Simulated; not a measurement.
**Magnetic state of LaCo2P2 from several starts**

Does LaCo2P2 prefer parallel or opposed moments?

Main program and level: unnamed code; PBE; plane-wave spin-polarised DFT, collinear, default PAW files, self-consistent single point.

**Measured values to reproduce.**

“Co-existence of short- and long-range magnetic order in LaCo2P2” (2021, arxiv:2107.02560) quotes from earlier work for LaCo2P2, tetragonal ThCr2Si2-type (polycrystalline, earlier study): moment (ordered moment per Co, perpendicular to [001]) 0.44 ± 0.03 μB [Literature value from an earlier neutron study; in-plane direction not resolved by powder …].

Most raw output is cut from this account.

In doubt: warnings of the run leave room for a lower electronic state (step 3), so energies may not be the lowest and differences between runs may mislead; couplings from runs with rigid moments are approximate, which bears on exchange couplings and what follows from them.

## (1) Set-up

The structure is tetragonal, space group I4/mmm (No. 139). The conventional cell has a = 3.800 Å, b = 3.800 Å, c = 11.014 Å, α = 90.00°, β = 90.00°, γ = 90.00°. Nearest to La lie 8 P at 3.15 Å and 8 Co at 3.35 Å. Nearest to Co lie 4 P at 2.20 Å and 4 Co at 2.69 Å and 4 La at 3.35 Å. Nearest to P lie 4 Co at 2.20 Å and 4 La at 3.15 Å. Farther neighbours are not listed.

## (2) Run 1 (ferro ++)

The density is converged from the given moments; the state reached depends on that start.

All moments start parallel, the simplest order.

input.yaml

```yaml
crystal:
  lattice:
    - [-1.9001893235, 1.9001893235, 5.5070500327]
    - [1.9001893235, -1.9001893235, 5.5070500327]
    - [1.9001893235, 1.9001893235, -5.5070500327]
  atoms:
    - { symbol: La, position: [0.0, 0.0, 0.0] }
    - { symbol: Co, position: [0.75, 0.25, 0.5], spin: 2.0 }
    - { symbol: Co, position: [0.25, 0.75, 0.5], spin: 2.0 }
    - { symbol: P, position: [0.35034909, 0.35034909, 0.0] }
    - { symbol: P, position: [0.64965091, 0.64965091, 0.0] }
magnetization:
  spin_polarized: true
kpoints:
  mp_grid: { grid: [14, 14, 14] }
hamiltonian:
  xc: pbe
scf:
  occupations: { method: fermi_dirac, width: 0.1 }
  lower_state_search: "off"
checkpoint:
  write: ground.run
  compress: false
  write_wavefunctions: false
  write_every: 100000
```

Started as:

```console
dft run input.yaml --threads 4 --pin off --max-ram 8192MiB --backend cpu --events-out ev --progress --plain --runs-dir out
```

Elapsed: 29 s, on 4 threads of Arm Neoverse V2, shared host; peak memory 1.1 GiB; 1.8 min of CPU time.

Site moment by atom:

| atom | site moment (μB) |
| --- | --- |
| La1 | 0.012 |
| Co2 | 0.492 |
| Co3 | 0.492 |
| P4 | 0.007 |
| P5 | 0.007 |

The run ends ferromagnetic, with moments up to 0.492 μB.

## (3) Run 2 (antiferro +−)

Opposed moments come next; the k mesh has the same density, so that energies compare.

input.yaml: that of step 2 with these lines changed.

```diff
@@ -8,3 +8,3 @@
     - { symbol: Co, position: [0.75, 0.25, 0.5], spin: 2.0 }
-    - { symbol: Co, position: [0.25, 0.75, 0.5], spin: 2.0 }
+    - { symbol: Co, position: [0.25, 0.75, 0.5], spin: -2.0 }
     - { symbol: P, position: [0.35034909, 0.35034909, 0.0] }
```

It took 77 s on 4 threads; peak memory 1.2 GiB.

The site moment vanishes on all atoms.

The run ends non-magnetic by the rule used here (no moment over 0.15 μB; the largest is 0.000), 6.85 meV an atom above the first run in free energy.

## (4) Start 3: antiferro q=(0,0,1/2) +−−+

Wavevectors q are in fractions of the reciprocal vectors of the first cell as typed.

The cell is doubled to 10 atoms to hold this order.

input.yaml, the sections that differ from step 3:

```yaml
crystal:
  lattice:
    - [-1.9001893235, 1.9001893235, 5.5070500327]
    - [1.9001893235, -1.9001893235, 5.5070500327]
    - [3.800378647, 3.800378647, -11.0141000654]
  atoms:
    - { symbol: La, position: [0.0, 0.0, 0.0] }
    - { symbol: La, position: [0.0, 0.0, 0.5] }
    - { symbol: Co, position: [0.75, 0.25, 0.25], spin: 2.0 }
    - { symbol: Co, position: [0.75, 0.25, 0.75], spin: -2.0 }
    - { symbol: Co, position: [0.25, 0.75, 0.25], spin: -2.0 }
    - { symbol: Co, position: [0.25, 0.75, 0.75], spin: 2.0 }
    - { symbol: P, position: [0.35034909, 0.35034909, 0.0] }
    - { symbol: P, position: [0.35034909, 0.35034909, 0.5] }
    - { symbol: P, position: [0.64965091, 0.64965091, 0.0] }
    - { symbol: P, position: [0.64965091, 0.64965091, 0.5] }
kpoints:
  mp_grid: { grid: [14, 14, 7] }
# magnetization, hamiltonian, scf, checkpoint: as in step 3
```

The job ended after 82 s (4 threads; peak memory 2.7 GiB).

Site moment by atom:

| atom | site moment (μB) |
| --- | --- |
| La1 | 0.000 |
| La2 | 0.000 |
| Co3 | 0.298 |
| Co4 | -0.298 |
| Co5 | -0.298 |
| Co6 | 0.298 |
| P7 | 0.000 |
| P8 | 0.000 |
| P9 | 0.000 |
| P10 | 0.000 |

The run ends antiferromagnetic, with moments up to 0.298 μB, 5.70 meV an atom above the first run in free energy.

## (5) Run 4 (antiferro q=(0,0,1/2) +−+−)

The cell is doubled to 10 atoms to hold this order.

input.yaml: that of step 4 with these lines changed.

```diff
@@ -10,4 +10,4 @@
     - { symbol: Co, position: [0.75, 0.25, 0.75], spin: -2.0 }
-    - { symbol: Co, position: [0.25, 0.75, 0.25], spin: -2.0 }
-    - { symbol: Co, position: [0.25, 0.75, 0.75], spin: 2.0 }
+    - { symbol: Co, position: [0.25, 0.75, 0.25], spin: 2.0 }
+    - { symbol: Co, position: [0.25, 0.75, 0.75], spin: -2.0 }
     - { symbol: P, position: [0.35034909, 0.35034909, 0.0] }
```

Wall time 83 s (4 threads); peak memory 2.7 GiB; 5.5 min of CPU time.

The run ends antiferromagnetic, with moments up to 0.292 μB, 5.77 meV an atom above the first run in free energy.

## (6) Order 5, typed as antiferro q=(1/2,1/2,1/2) +−−+

This order needs a doubled cell of 10 atoms.

This run holds the same structure in another cell (a 6.128 → 12.255 Å, b 6.128 → 11.014 Å, c 12.255 → 3.800 Å, α 143.9 → 90.0°, β 143.9 → 71.9°, γ 52.0 → 26.0°).

input.yaml, the sections that differ from step 5:

```yaml
crystal:
  lattice:
    - [-3.800378647, 3.800378647, 11.0141000654]
    - [0.0, 0.0, 11.0141000654]
    - [0.0, 3.800378647, 0.0]
  atoms:
    - { symbol: La, position: [0.0, 0.0, 0.0] }
    - { symbol: La, position: [0.5, 0.0, 0.0] }
    - { symbol: Co, position: [0.0, 0.25, 0.5], spin: 2.0 }
    - { symbol: Co, position: [0.5, 0.25, 0.5], spin: -2.0 }
    - { symbol: Co, position: [0.5, 0.75, 0.5], spin: -2.0 }
    - { symbol: Co, position: [0.0, 0.75, 0.5], spin: 2.0 }
    - { symbol: P, position: [0.0, 0.35034909, 0.0] }
    - { symbol: P, position: [0.5, 0.35034909, 0.0] }
    - { symbol: P, position: [0.0, 0.64965091, 0.0] }
    - { symbol: P, position: [0.5, 0.64965091, 0.0] }
kpoints:
  mp_grid: { grid: [7, 14, 14] }
# magnetization, hamiltonian, scf, checkpoint: as in step 5
```

Elapsed: 47 s, on 4 threads; peak memory 2 GiB.

The run ends non-magnetic by the rule used here (no moment over 0.15 μB; the largest is 0.000), 6.84 meV an atom above the first run in free energy.

## (7) Start 6: antiferro q=(1/2,1/2,1/2) +−+−

This order needs a doubled cell of 10 atoms.

input.yaml: that of step 6 with these lines changed.

```diff
@@ -10,4 +10,4 @@
     - { symbol: Co, position: [0.5, 0.25, 0.5], spin: -2.0 }
-    - { symbol: Co, position: [0.5, 0.75, 0.5], spin: -2.0 }
-    - { symbol: Co, position: [0.0, 0.75, 0.5], spin: 2.0 }
+    - { symbol: Co, position: [0.5, 0.75, 0.5], spin: 2.0 }
+    - { symbol: Co, position: [0.0, 0.75, 0.5], spin: -2.0 }
     - { symbol: P, position: [0.0, 0.35034909, 0.0] }
```

Elapsed: 42 s, on 4 threads; peak memory 2 GiB.

The run ends antiferromagnetic, with moments up to 0.486 μB, 0.321 meV an atom above the first run in free energy.

## (8) Ranking

Lowest of the starts tried; no proof of the ground state; «order kept» is no where a typed moment turned over or fell under 0.15 μB. Ranking, by row:

| typed order | final state | order kept | energy over the lowest (meV an atom) | energy (meV a magnetic atom) | largest moment (μB) | net moment (μB a cell) | atoms |
| --- | --- | --- | --- | --- | --- | --- | --- |
| ferro ++ | ferromagnetic | yes | 0 | 0 | 0.492 | 1.023 | 5 |
| antiferro q=(1/2,1/2,1/2) +-+- | antiferromagnetic | yes | 0.321 | 0.801 | 0.486 | 0 | 10 |
| antiferro q=(0,0,1/2) +--+ | antiferromagnetic | yes | 5.701 | 14.25 | 0.298 | 0 | 10 |
| antiferro q=(0,0,1/2) +-+- | antiferromagnetic | yes | 5.774 | 14.44 | 0.292 | 0 | 10 |
| antiferro q=(1/2,1/2,1/2) +--+ | non-magnetic | no | 6.844 | 17.11 | 0 | 0 | 10 |
| antiferro +- | non-magnetic | no | 6.846 | 17.11 | 0 | 0 | 5 |

## (9) Against a Heisenberg model

Couplings from a run on the lowest state (rigid moments), the nearest shells, then any above a tenth of the largest J:

| pair | distance (Å) | mean J (meV) | range within the shell (meV) |
| --- | --- | --- | --- |
| Co–Co | 2.69 | 5.29 | 0 |
| Co–Co | 3.80 | -0.196 | 0 |
| Co–Co | 5.37 | 1.43 | 0 |
| Co–Co | 5.51 | -0.0472 | 0 |
| Co–Co | 6.01 | -0.106 | 0 |
| Co–Co | 6.13 | 0.00708 | 0 |
| Co–Co | 6.69 | 0.00828 | 0.095 |
| Co–Co | 7.60 | 0.00791 | 0 |

With E = −Σ J e·e over ordered pairs, summed pair by pair out to 11.40 Å, the orders cost (meV a magnetic atom):

| typed order | self-consistent | from the couplings |
| --- | --- | --- |
| ferro ++ | 0.0 | 0.0 |
| antiferro q=(1/2,1/2,1/2) +-+- | 0.8 | 0.3 |
| antiferro q=(0,0,1/2) +--+ | 14.3 | 18.6 |
| antiferro q=(0,0,1/2) +-+- | 14.4 | 19.3 |

## (10) Outcome

- lowest state found: ferromagnetic (typed ferro ++)
- largest site moment in that state: 0.492 μB
- net moment a cell in that state: 1.02 μB
- next state: antiferromagnetic, 0.801 meV a magnetic atom higher

**Reading.** Of the runs that finished, the ferromagnetic state from the start «ferro ++» lies lowest, with moments up to 0.492 μB, 0.80 meV a magnetic atom below the next, an antiferromagnetic state. The two lowest states lie so close that the mesh, the functional or spin–orbit coupling could swap them. 2 of 6 starts lost or turned typed moments, so their energies belong to the state reached, not the one typed. The couplings rank the orders as the self-consistent runs do; the largest miss is 4.83 meV, on an order at 14.4 meV.

Caveats: Only free energies at a smearing of 0.1 eV are compared; with states at the Fermi level the differences shift at zero width. Only 5 distinct collinear end states were compared; further patterns, canted and longer-period orders are not in the ranking. Computed site moments are spin alone, inside a sphere; measured ones hold the orbital part as well. The cell is a computed entry of a database, at its computed volume; whether it is the phase that this substance takes at low temperature was not checked, so the results belong to this structure alone. The program's own search for lower states was off in the run that this rests on.

Comparison with the measured values:

| quantity | measured | PBE |
| --- | --- | --- |
| moment (Co) (μB) | 0.44 | 0.49 (+11.8 %) |

Measured values from arxiv:2107.02560 (2021).

**Verdict.** The moment is off by +11.8 %. No cell relaxation is part of this session.

[Logs and program files are shortened in this print: banners, set-up blocks, solver, clock and traceback lines can be left out without a mark of their own.]

[Logs are printed without paths, hosts, clocks, repeated set-up lines and the standing remarks that a program may print on its own settings, such as how far it seeks lower states.]

[Hosts, paths, dates, database ids (printed as entryN), source tags and the programs' standing remarks are cut or masked in the printed files.]

[Where a cell is said to come from a database of computed structures, the database is the Materials Project.]
